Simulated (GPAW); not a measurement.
# AgBr (Fm-3m): dielectric function

Wanted: the dielectric function of AgBr (Fm-3m), with cost.

Main program and level: GPAW 26.7.0; PBE and many-body steps on it, plane waves.

The database entry behind the starting cell differs from later determinations by our own check (about 0.6 % short of the room-temperature cell), so it need not match the best structure at ambient conditions.

### Step 1. The starting structure

Symmetry: Fm-3m, No. 225, cubic system. Conventional cell: a = 5.740 Å, b = 5.740 Å, c = 5.740 Å, α = 90.00°, β = 90.00°, γ = 90.00°. Ag has 6 Br at 2.87 Å nearest. Br has 6 Ag at 2.87 Å nearest. Farther neighbours and most contacts between anions are not listed.

As a file:

```
Ag Br
1.0
     0.00000    2.87015    2.87015
     2.87015    0.00000    2.87015
     2.87015    2.87015    0.00000
Ag Br
1 1
Direct
  0.00000 0.00000 0.00000
  0.50000 0.50000 0.50000
```

The cell and positions come from the Crystallography Open Database and are kept as given unless a step says otherwise.

### Step 2. Empty states on the mesh, 10×10×10 mesh, 62 bands

This step: GPAW 26.7.0; DFT, PBE, plane waves, PAW.

The sums over transitions need many empty states on a uniform mesh; this step solves for them.

run.py

```python
import json
import numpy as np
from gpaw.mpi import world
from gpaw import GPAW

calc = GPAW('gs.gpw').fixed_density(kpts={'size': (10, 10, 10), 'gamma': True},
    nbands=72,
    convergence={'bands': 62},
    txt='nscf.txt')
calc.write('full.gpw', mode='all')
res = {}
kpts = calc.get_ibz_k_points()
res['kpts'] = kpts
res['eigenvalues'] = [calc.get_eigenvalues(kpt=k) for k in range(len(kpts))]
res['n_electrons'] = calc.get_number_of_electrons()

if world.rank == 0:
    with open('result.json', 'w') as f:
        json.dump(res, f, default=lambda x: x.tolist())
```

Started as:

```console
mpirun -n 8 gpaw python run.py
```

Numbers of over 12 decimals in the logs are rounded to 6 here.

Output:

```text
Diagonalizing LCAO Hamiltonian
Converting LCAO to pw mode
convergence criteria:
- Maximum integral of absolute [eigenst]ate change: 4e-08 eV^2 / valence electron
maximum number of iterations: 100

SCF iterations
|iter     |     time |      energy | eigst |  dens |
|iter:   1|  |             | +3.76 |       |
|iter:   2|  |             | +2.48 |       |
|iter:   3|  |             | +1.03 |       |
[...]
|iter:  12|  |             | -6.30 |       |
|iter:  13|  |             | -6.95 |       |
|iter:  14|  |             | -7.48c|       |
SCF steps: 14
  __  _  _
 | _ |_)|_||  |
 |__||  | ||/\| - 26.7.0

Input parameters:
  mode=PW(ecut=450.000000),
  convergence={'bands': 62},
  gpts=array([20, 20, 20]),
  kpts=MonkhorstPack(size=(10, 10, 10), gamma=True),
  maxiter=100,
  nbands=72,
  occupations=Occupations(name='fermi-dirac', width=0.001, fixmagmom=False),
  parallel={},
  xc=XC(name='PBE')
# Writing to full.gpw (mode='all')
  [... matrices ...]

timing:  # [seconds]
  Total: 0.055  # ━━━━━━━━━━━━━━━━━━━━━━━━━━━━━━━━━━━━━━━━━━━━━━━━━━━━━━━━━━━
```

The job ended after 13 s (8 MPI ranks of Arm Neoverse V1, shared host; peak memory 1.3 GiB).

Numbers from this step:

| Quantity | Value |
| --- | --- |
| gap | 0.6548 eV |
| k of the valence top | 0.5, 0.5, 0.5 |
| k of the conduction bottom | 0, 0, 0 |
| least direct gap | 2.615 eV |
| k points computed | 47 |
| lowest point of the top converged band, above the valence top | 50.9071 eV |

On this mesh the gap is 0.655 eV.

### Step 3. RPA response

The response function is computed on a frequency grid, with local fields up to the given cutoff.

This step: linear response, RPA, on PBE, plane waves, PAW.

run.py

```python
import json
import numpy as np
from gpaw.mpi import world
from gpaw.response.df import DielectricFunction

df = DielectricFunction('full.gpw',
    ecut=50,
    nbands=62,
    eta=0.2,
    frequencies={'type': 'nonlinear', 'domega0': 0.05, 'omega2': 10.0},
    intraband=False,
    txt='df.txt')
res = {'optical': {}, 'eels': []}
for d in 'x':
    y0, y = df.get_dielectric_function(direction=d, xc='RPA', filename=None)
    res['optical'][d] = [y0.real, y0.imag, y.real, y.imag]
res['w'] = df.get_frequencies()
for q_c in [[0.1, 0, 0], [0.2, 0, 0], [0.5, 0, 0], [0.8, 0, 0], [1.2, 0, 0]]:
    res['eels'].append(df.get_eels_spectrum(q_c=q_c, xc='RPA', filename=None))

if world.rank == 0:
    with open('result.json', 'w') as f:
        json.dump(res, f, default=lambda x: x.tolist())
```

Started as:

```console
mpirun -n 8 gpaw python run.py
```

Output:

```text
Using integrator: PointIntegrator
NonLinearFrequencyDescriptor(from 0.000 to 111.651 eV, 398 points)
Nonperiodic BCs:  [False False False]
Using integrator: PointIntegrator
NonLinearFrequencyDescriptor(from 0.000 to 111.651 eV, 398 points)
Nonperiodic BCs:  [False False False]

Calculating chi0 body with:
    Ground state adapter containing:
    Number of spins: 1
    Number of kpoints: 1000
    Number of irreducible kpoints: 47
    Number of completely occupied states: 12
    Number of partially occupied states: 12
    Occupied states memory: 1.46484375 M / cpu

    Linear response parametrization:
    q_c: [0.0, 0.0, 0.0]
    Number of frequency points: 398
    Planewave cutoff: 50.0
    Number of bands: 62
    Number of planewaves: 27
    Broadening (eta): 0.2
    comm.size: 8
    kncomm.size: 8
    blockcomm.size: 1

    Memory estimate of potentially large arrays:
        chi0_wGG: 4.427216 M / cpu
Integrating chi0 body.

Symmetries of q_c:
    Direct symmetries (Uq -> q): 48
    Indirect symmetries (TUq -> q): 0
In total 48 allowed symmetries.

  [... matrices ...]
47 groups of equivalent kpoints. 95.3% reduction.

Integral kind: spectral function

Calculating chi0 optical extensions with:
    Ground state adapter containing:
    Number of spins: 1
    Number of kpoints: 1000
    Number of irreducible kpoints: 47
    Number of completely occupied states: 12
    Number of partially occupied states: 12
    Occupied states memory: 1.46484375 M / cpu

    Linear response parametrization:
    Number of frequency points: 398
    Planewave cutoff: 50.0
    Number of bands: 62
    Number of planewaves: 27
    Broadening (eta): 0.2
Integrating chi0 head and wings.

Symmetries of q_c:
    Direct symmetries (Uq -> q): 48
    Indirect symmetries (TUq -> q): 0
In total 48 allowed symmetries.

  [... matrices ...]
47 groups of equivalent kpoints. 95.3% reduction.

Integral kind: spectral function wings

Calculating chi0 body with:
    Ground state adapter containing:
    Number of spins: 1
    Number of kpoints: 1000
    Number of irreducible kpoints: 47
    Number of completely occupied states: 12
    Number of partially occupied states: 12
    Occupied states memory: 1.46484375 M / cpu

    Linear response parametrization:
    q_c: [0.1, 0.0, 0.0]
    Number of frequency points: 398
    Planewave cutoff: 50.0
    Number of bands: 62
    Number of planewaves: 40
    Broadening (eta): 0.2
    comm.size: 8
    kncomm.size: 8
    blockcomm.size: 1

    Memory estimate of potentially large arrays:
        chi0_wGG: 9.716796875 M / cpu
Integrating chi0 body.

Symmetries of q_c:
    Direct symmetries (Uq -> q): 6
    Indirect symmetries (TUq -> q): 0
In total 6 allowed symmetries.

  [... matrices ...]
220 groups of equivalent kpoints. 78.0% reduction.

Integral kind: spectral function

[... 4 further calls ...]
```

It took 14 s on 8 MPI ranks; peak memory 2.1 GiB; 1.9 min of CPU time.

Numbers from this step:

- ε at zero frequency: 5.783
- the same without local fields: 6.197

The static value is 5.78.

The ε₂ has structure finer than the step of the table below, so its rows give means over 2 eV, whole bins alone (the curve runs from 0 to 39.8 eV). Peaks (eV: height): xx, no local fields 4.4: 10.2, 7.8: 4.80; xx, local fields 4.4: 9.63.

RPA, broadening 0.2 eV. Table of ε₂ by photon energy; means over each step:

```csv
photon energy (eV),"xx, no local fields","xx, local fields"
2,0.637,0.635
4,6.63,6.39
6,4.68,4.26
8,4.31,3.48
10,3.45,2.68
12,2.04,1.86
14,0.997,0.963
16,0.935,0.776
18,0.880,0.652
20,0.651,0.723
22,0.428,0.501
24,0.378,0.431
26,0.320,0.371
28,0.292,0.393
30,0.255,0.339
32,0.218,0.244
34,0.171,0.193
36,0.119,0.135
38,0.110,0.119
```

Optical limit, local fields. The loss function, xx by energy loss; read off at these points:

```csv
energy loss (eV),"loss function, xx"
0.0,0
1.0,0.00248
2.0,0.00656
3.0,0.0328
4.0,0.0591
5.0,0.147
6.0,0.235
7.0,0.262
8.0,0.256
9.0,0.352
10.0,0.359
11.0,0.456
12.0,0.517
13.0,0.716
14.0,1.10
14.2,1.21
15.0,1.07
16.0,1.13
16.2,1.17
17.0,1.14
18.0,0.948
19.0,0.848
20.0,0.877
21.0,1.11
21.4,1.20
22.0,1.11
23.0,0.891
24.0,0.780
25.0,0.822
26.0,0.713
27.0,0.624
28.0,0.750
29.0,0.726
30.0,0.712
31.0,0.695
32.0,0.581
33.0,0.473
34.0,0.420
35.0,0.348
36.0,0.276
37.0,0.231
38.0,0.215
39.0,0.197
```

The -Im 1/eps(q) has structure finer than the step of the table below, so its rows give means over 2 eV, whole bins alone (the curve runs from 0 to 39.8 eV). Peaks (eV: height): q = 0.190 1/A 16.2: 0.995, 21.4: 1.04, 28.0: 0.758; q = 0.379 1/A 17.0: 0.888, 22.0: 1.06, 24.8: 0.950; q = 0.948 1/A 13.4: 0.643, 21.8: 1.05, 24.6: 1.03; q = 1.517 1/A 13.2: 0.407, 27.6: 0.761; q = 2.275 1/A 34.4: 0.437, 37.6: 0.417.

RPA, local fields; q along the first reciprocal vector. -Im 1/eps(q) against energy loss; means over each step:

```csv
energy loss (eV),q = 0.190 1/A,q = 0.379 1/A,q = 0.948 1/A,q = 1.517 1/A,q = 2.275 1/A
2,0.00730,0.00519,0.00277,0.00197,0.00177
4,0.0631,0.0500,0.0150,0.0137,0.0168
6,0.208,0.173,0.0635,0.0543,0.0655
8,0.254,0.225,0.139,0.103,0.0764
10,0.356,0.356,0.286,0.168,0.0857
12,0.539,0.559,0.487,0.285,0.119
14,0.905,0.826,0.531,0.315,0.120
16,0.926,0.848,0.472,0.247,0.115
18,0.818,0.792,0.635,0.344,0.138
20,0.806,0.829,0.736,0.417,0.187
22,0.970,0.981,0.958,0.575,0.210
24,0.802,0.860,0.959,0.670,0.264
26,0.747,0.781,0.842,0.666,0.256
28,0.700,0.715,0.733,0.719,0.301
30,0.722,0.655,0.600,0.678,0.362
32,0.683,0.630,0.526,0.565,0.405
34,0.567,0.553,0.519,0.517,0.427
36,0.417,0.424,0.403,0.421,0.369
38,0.326,0.335,0.359,0.379,0.390
```

### Step 4. ALDA response

This step: linear response, ALDA, on PBE, plane waves, PAW.

Edit run.py of step 3 so:

```diff
@@ -14,7 +14,7 @@
 for d in 'x':
-    y0, y = df.get_dielectric_function(direction=d, xc='RPA', filename=None)
+    y0, y = df.get_dielectric_function(direction=d, xc='ALDA', filename=None)
     res['optical'][d] = [y0.real, y0.imag, y.real, y.imag]
 res['w'] = df.get_frequencies()
-for q_c in [[0.1, 0, 0], [0.2, 0, 0], [0.5, 0, 0], [0.8, 0, 0], [1.2, 0, 0]]:
-    res['eels'].append(df.get_eels_spectrum(q_c=q_c, xc='RPA', filename=None))
+for q_c in [[0.5, 0, 0]]:
+    res['eels'].append(df.get_eels_spectrum(q_c=q_c, xc='ALDA', filename=None))
```

Started as:

```console
mpirun -n 8 gpaw python run.py
```

Output:

```text
Using integrator: PointIntegrator
NonLinearFrequencyDescriptor(from 0.000 to 111.651 eV, 398 points)
Nonperiodic BCs:  [False False False]
Using integrator: PointIntegrator
NonLinearFrequencyDescriptor(from 0.000 to 111.651 eV, 398 points)
Nonperiodic BCs:  [False False False]

Calculating chi0 body with:
    Ground state adapter containing:
    Number of spins: 1
    Number of kpoints: 1000
    Number of irreducible kpoints: 47
    Number of completely occupied states: 12
    Number of partially occupied states: 12
    Occupied states memory: 1.46484375 M / cpu

    Linear response parametrization:
    q_c: [0.0, 0.0, 0.0]
    Number of frequency points: 398
    Planewave cutoff: 50.0
    Number of bands: 62
    Number of planewaves: 27
    Broadening (eta): 0.2
    comm.size: 8
    kncomm.size: 8
    blockcomm.size: 1

    Memory estimate of potentially large arrays:
        chi0_wGG: 4.427216 M / cpu
Integrating chi0 body.

Symmetries of q_c:
    Direct symmetries (Uq -> q): 48
    Indirect symmetries (TUq -> q): 0
In total 48 allowed symmetries.

  [... matrices ...]
47 groups of equivalent kpoints. 95.3% reduction.

Integral kind: spectral function

Calculating chi0 optical extensions with:
    Ground state adapter containing:
    Number of spins: 1
    Number of kpoints: 1000
    Number of irreducible kpoints: 47
    Number of completely occupied states: 12
    Number of partially occupied states: 12
    Occupied states memory: 1.46484375 M / cpu

    Linear response parametrization:
    Number of frequency points: 398
    Planewave cutoff: 50.0
    Number of bands: 62
    Number of planewaves: 27
    Broadening (eta): 0.2
Integrating chi0 head and wings.

Symmetries of q_c:
    Direct symmetries (Uq -> q): 48
    Indirect symmetries (TUq -> q): 0
[...]
(0,0)   1.00000000  0.99999950  yes
      (1,-1)  0.00000000  0.00000000  yes
      (1,0)   0.00000000  0.00000000  yes
[...]
In total: 1.000000 of the surface norm square is covered on average
      In total: 1.000000 of the surface norm square could be covered on average

    RSHE of atom 1
      (l,m)   max weight  avg weight  included
[...]
In total: 1.000000 of the surface norm square is covered on average
      In total: 1.000000 of the surface norm square could be covered on average

  [... matrices ...]

Calculating chi0 body with:
    Ground state adapter containing:
    Number of spins: 1
    Number of kpoints: 1000
    Number of irreducible kpoints: 47
    Number of completely occupied states: 12
    Number of partially occupied states: 12
    Occupied states memory: 1.46484375 M / cpu

    Linear response parametrization:
    q_c: [0.5, 0.0, 0.0]
    Number of frequency points: 398
    Planewave cutoff: 50.0
    Number of bands: 62
    Number of planewaves: 40
    Broadening (eta): 0.2
    comm.size: 8
    kncomm.size: 8
    blockcomm.size: 1

    Memory estimate of potentially large arrays:
        chi0_wGG: 9.716796875 M / cpu
Integrating chi0 body.

Symmetries of q_c:
    Direct symmetries (Uq -> q): 12
    Indirect symmetries (TUq -> q): 0
In total 12 allowed symmetries.

  [... matrices ...]
116 groups of equivalent kpoints. 88.4% reduction.

Integral kind: spectral function

Calculating ALDA kernel
Calculating f(G)
    Calculating PAW corrections

    RSHE of atom 0
      (l,m)   max weight  avg weight  included
[...]
[... further lines of this kind ...]
      In total: 1.000000 of the surface norm square is covered on average
      In total: 1.000000 of the surface norm square could be covered on average

    RSHE of atom 1
      (l,m)   max weight  avg weight  included
[...]
(4,-2)  0.00000000  0.00000000  yes
      (4,-1)  0.00000000  0.00000000  yes
      In total: 1.000000 of the surface norm square is covered on average
      In total: 1.000000 of the surface norm square could be covered on average
```

Wall time 6.7 s (8 MPI ranks); peak memory 2.1 GiB.

Numbers from this step:

```yaml
eps_at_zero_frequency: 5.888
the_same_without_local_fields: 6.197
```

The static value is 5.89.

### Step 5. RPA response, local-field cutoff (10×10×10 mesh, 62 bands, screening to 100 eV, broadening 0.2 eV)

This step: linear response, RPA, on PBE, plane waves, PAW.

Edit run.py of step 4 so:

```diff
@@ -6,3 +6,3 @@
 df = DielectricFunction('full.gpw',
-    ecut=50,
+    ecut=100,
     nbands=62,
@@ -14,3 +14,3 @@
 for d in 'x':
-    y0, y = df.get_dielectric_function(direction=d, xc='ALDA', filename=None)
+    y0, y = df.get_dielectric_function(direction=d, xc='RPA', filename=None)
     res['optical'][d] = [y0.real, y0.imag, y.real, y.imag]
@@ -18,3 +18,3 @@
 for q_c in [[0.5, 0, 0]]:
-    res['eels'].append(df.get_eels_spectrum(q_c=q_c, xc='ALDA', filename=None))
+    res['eels'].append(df.get_eels_spectrum(q_c=q_c, xc='RPA', filename=None))
```

Started as:

```console
mpirun -n 8 gpaw python run.py
```

Output:

```text
Using integrator: PointIntegrator
NonLinearFrequencyDescriptor(from 0.000 to 111.651 eV, 398 points)
Nonperiodic BCs:  [False False False]
Using integrator: PointIntegrator
NonLinearFrequencyDescriptor(from 0.000 to 111.651 eV, 398 points)
Nonperiodic BCs:  [False False False]

Calculating chi0 body with:
    Ground state adapter containing:
    Number of spins: 1
    Number of kpoints: 1000
    Number of irreducible kpoints: 47
    Number of completely occupied states: 12
    Number of partially occupied states: 12
    Occupied states memory: 1.46484375 M / cpu

    Linear response parametrization:
    q_c: [0.0, 0.0, 0.0]
    Number of frequency points: 398
    Planewave cutoff: 100.0
    Number of bands: 62
    Number of planewaves: 113
    Broadening (eta): 0.2
    comm.size: 8
    kncomm.size: 8
    blockcomm.size: 1

    Memory estimate of potentially large arrays:
        chi0_wGG: 77.546112 M / cpu
Integrating chi0 body.

Symmetries of q_c:
    Direct symmetries (Uq -> q): 48
    Indirect symmetries (TUq -> q): 0
In total 48 allowed symmetries.

  [... matrices ...]
47 groups of equivalent kpoints. 95.3% reduction.

Integral kind: spectral function

Calculating chi0 optical extensions with:
    Ground state adapter containing:
    Number of spins: 1
    Number of kpoints: 1000
    Number of irreducible kpoints: 47
    Number of completely occupied states: 12
    Number of partially occupied states: 12
    Occupied states memory: 1.46484375 M / cpu

    Linear response parametrization:
    Number of frequency points: 398
    Planewave cutoff: 100.0
    Number of bands: 62
    Number of planewaves: 113
    Broadening (eta): 0.2
Integrating chi0 head and wings.

Symmetries of q_c:
    Direct symmetries (Uq -> q): 48
    Indirect symmetries (TUq -> q): 0
In total 48 allowed symmetries.

  [... matrices ...]
47 groups of equivalent kpoints. 95.3% reduction.

Integral kind: spectral function wings

Calculating chi0 body with:
    Ground state adapter containing:
    Number of spins: 1
    Number of kpoints: 1000
    Number of irreducible kpoints: 47
    Number of completely occupied states: 12
    Number of partially occupied states: 12
    Occupied states memory: 1.46484375 M / cpu

    Linear response parametrization:
    q_c: [0.5, 0.0, 0.0]
    Number of frequency points: 398
    Planewave cutoff: 100.0
    Number of bands: 62
    Number of planewaves: 108
    Broadening (eta): 0.2
    comm.size: 8
    kncomm.size: 8
    blockcomm.size: 1

    Memory estimate of potentially large arrays:
        chi0_wGG: 70.83544921875 M / cpu
Integrating chi0 body.

Symmetries of q_c:
    Direct symmetries (Uq -> q): 12
    Indirect symmetries (TUq -> q): 0
In total 12 allowed symmetries.

  [... matrices ...]
116 groups of equivalent kpoints. 88.4% reduction.

Integral kind: spectral function
```

The job ended after 9.1 s (8 MPI ranks; peak memory 3.2 GiB; 72 s of CPU time).

This step gave:

```yaml
eps_at_zero_frequency: 5.726
the_same_without_local_fields: 6.197
```

The static value is 5.73.

### Step 6. RPA response, fewer bands (10×10×10 mesh, 14 bands, screening to 50 eV, broadening 0.2 eV)

Edit run.py of step 5 so:

```diff
@@ -6,4 +6,4 @@
 df = DielectricFunction('full.gpw',
-    ecut=100,
-    nbands=62,
+    ecut=50,
+    nbands=14,
     eta=0.2,
@@ -17,3 +17,3 @@
 res['w'] = df.get_frequencies()
-for q_c in [[0.5, 0, 0]]:
+for q_c in []:
     res['eels'].append(df.get_eels_spectrum(q_c=q_c, xc='RPA', filename=None))
```

Started as:

```console
mpirun -n 8 gpaw python run.py
```

Output:

```text
Using integrator: PointIntegrator
NonLinearFrequencyDescriptor(from 0.000 to 63.607 eV, 351 points)
Nonperiodic BCs:  [False False False]
Using integrator: PointIntegrator
NonLinearFrequencyDescriptor(from 0.000 to 63.607 eV, 351 points)
Nonperiodic BCs:  [False False False]

Calculating chi0 body with:
    Ground state adapter containing:
    Number of spins: 1
    Number of kpoints: 1000
    Number of irreducible kpoints: 47
    Number of completely occupied states: 12
    Number of partially occupied states: 12
    Occupied states memory: 1.46484375 M / cpu

[...]
Ground state adapter containing:
    Number of spins: 1
    Number of kpoints: 1000
    Number of irreducible kpoints: 47
    Number of completely occupied states: 12
    Number of partially occupied states: 12
    Occupied states memory: 1.46484375 M / cpu

    Linear response parametrization:
    Number of frequency points: 351
    Planewave cutoff: 50.0
    Number of bands: 14
    Number of planewaves: 27
    Broadening (eta): 0.2
Integrating chi0 head and wings.

Symmetries of q_c:
    Direct symmetries (Uq -> q): 48
    Indirect symmetries (TUq -> q): 0
In total 48 allowed symmetries.

  [... matrices ...]
47 groups of equivalent kpoints. 95.3% reduction.

Integral kind: spectral function wings
```

The job ended after 4.5 s (8 MPI ranks; peak memory 1.9 GiB; 34 s of CPU time).

Numbers from this step:

| Item | Value |
| --- | --- |
| ε at zero frequency | 4.845 |
| the same without local fields | 4.990 |

[end of part 1 of 2]

[Paths, hosts, dates, memory and timing lines, banners, echoed tables and standing remarks are left out of the program output.]

[Logs are printed without paths, hosts, clocks, repeated set-up lines and the standing remarks that a program may print on its own settings, such as how far it seeks lower states.]

[Runs of the session that timed out or met a known fault of the program may be left out.]

[Hosts, paths, dates, database ids (printed as entryN), source tags and the programs' standing remarks are cut or masked in the printed files.]
